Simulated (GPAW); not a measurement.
CdI2 (P-3m1): how ε∞ follows the gap

The empty bands of CdI2 (P-3m1) are shifted up rigidly by Δ, and ε∞ along x is computed for each shift. x, y and z are the Cartesian axes of the input cell.

Symmetry: P-3m1, No. 164, trigonal system. The conventional cell has a = 4.244 Å, b = 4.244 Å, c = 6.859 Å, α = 90.00°, β = 90.00°, γ = 120.00°. I on site d is surrounded by 3 Cd at 2.99 Å. Around Cd on site a lie 6 I at 2.99 Å.

Method: GPAW 26.7.0, PBE, RPA, k-mesh 9×9×5, local fields up to 50 eV, Lorentzian half width 0.15 eV.

Launch of the response step: `OMP_NUM_THREADS=1 python df.py`. The series took 14.2 min in all, its band step included, on 1 thread of Arm Neoverse V1 (shared host).

| Δ (eV) | ε∞ along x |
| --- | --- |
| 0.00 | 5.179 |
| 0.40 | 4.911 |
| 0.80 | ? |
| 1.20 | 4.478 |
| 1.60 | 4.299 |
| 2.00 | 4.140 |

With one effective transition at E₀ and fixed dipole strength, ε∞ − 1 = A/(E₀ + Δ), so 1/(ε∞ − 1) is linear in Δ.

Working, on the rows shown:

| x = Δ (eV) | y = 1/(ε∞ − 1) |
| --- | --- |
| 0 | 0.239292 |
| 0.4 | 0.255689 |
| 1.2 | 0.287522 |
| 1.6 | 0.303122 |
| 2 | 0.318471 |

Means: x̄ = 1.04, ȳ = 0.28082. Σ(x − x̄)(y − ȳ) = 0.109, Σ(x − x̄)² = 2.752. Slope = 0.109 / 2.752 = 0.0396; intercept = ȳ − slope · x̄ = 0.23963. Turned back into ε∞ along x, the line misses the rows shown by at most 0.006.

Task: Fill in the last column of the withheld row.

Result: At x = 0.8 the line gives y = 0.27132, that is 4.686. The run gave 4.680, so the interpolation is off by 0.0058, 0.6 % of the range in the table.

Refitted with all rows, the slope is 0.03957 and the intercept 0.23974. These give E₀ = intercept/slope = 6.1 eV, far above the least direct gap of 2.64 eV: most of the screening comes from transitions well over the edge. Over the first step ε∞ falls by 13 % per eV. The cell comes from an older database entry, whose edges can be off by a per cent or so. Excitons are left out; PBE gaps are as a rule too small. The values come from a sum over the points of one k-mesh and carry its error, which grows as the direct gap shrinks. Spin-orbit coupling is left out.
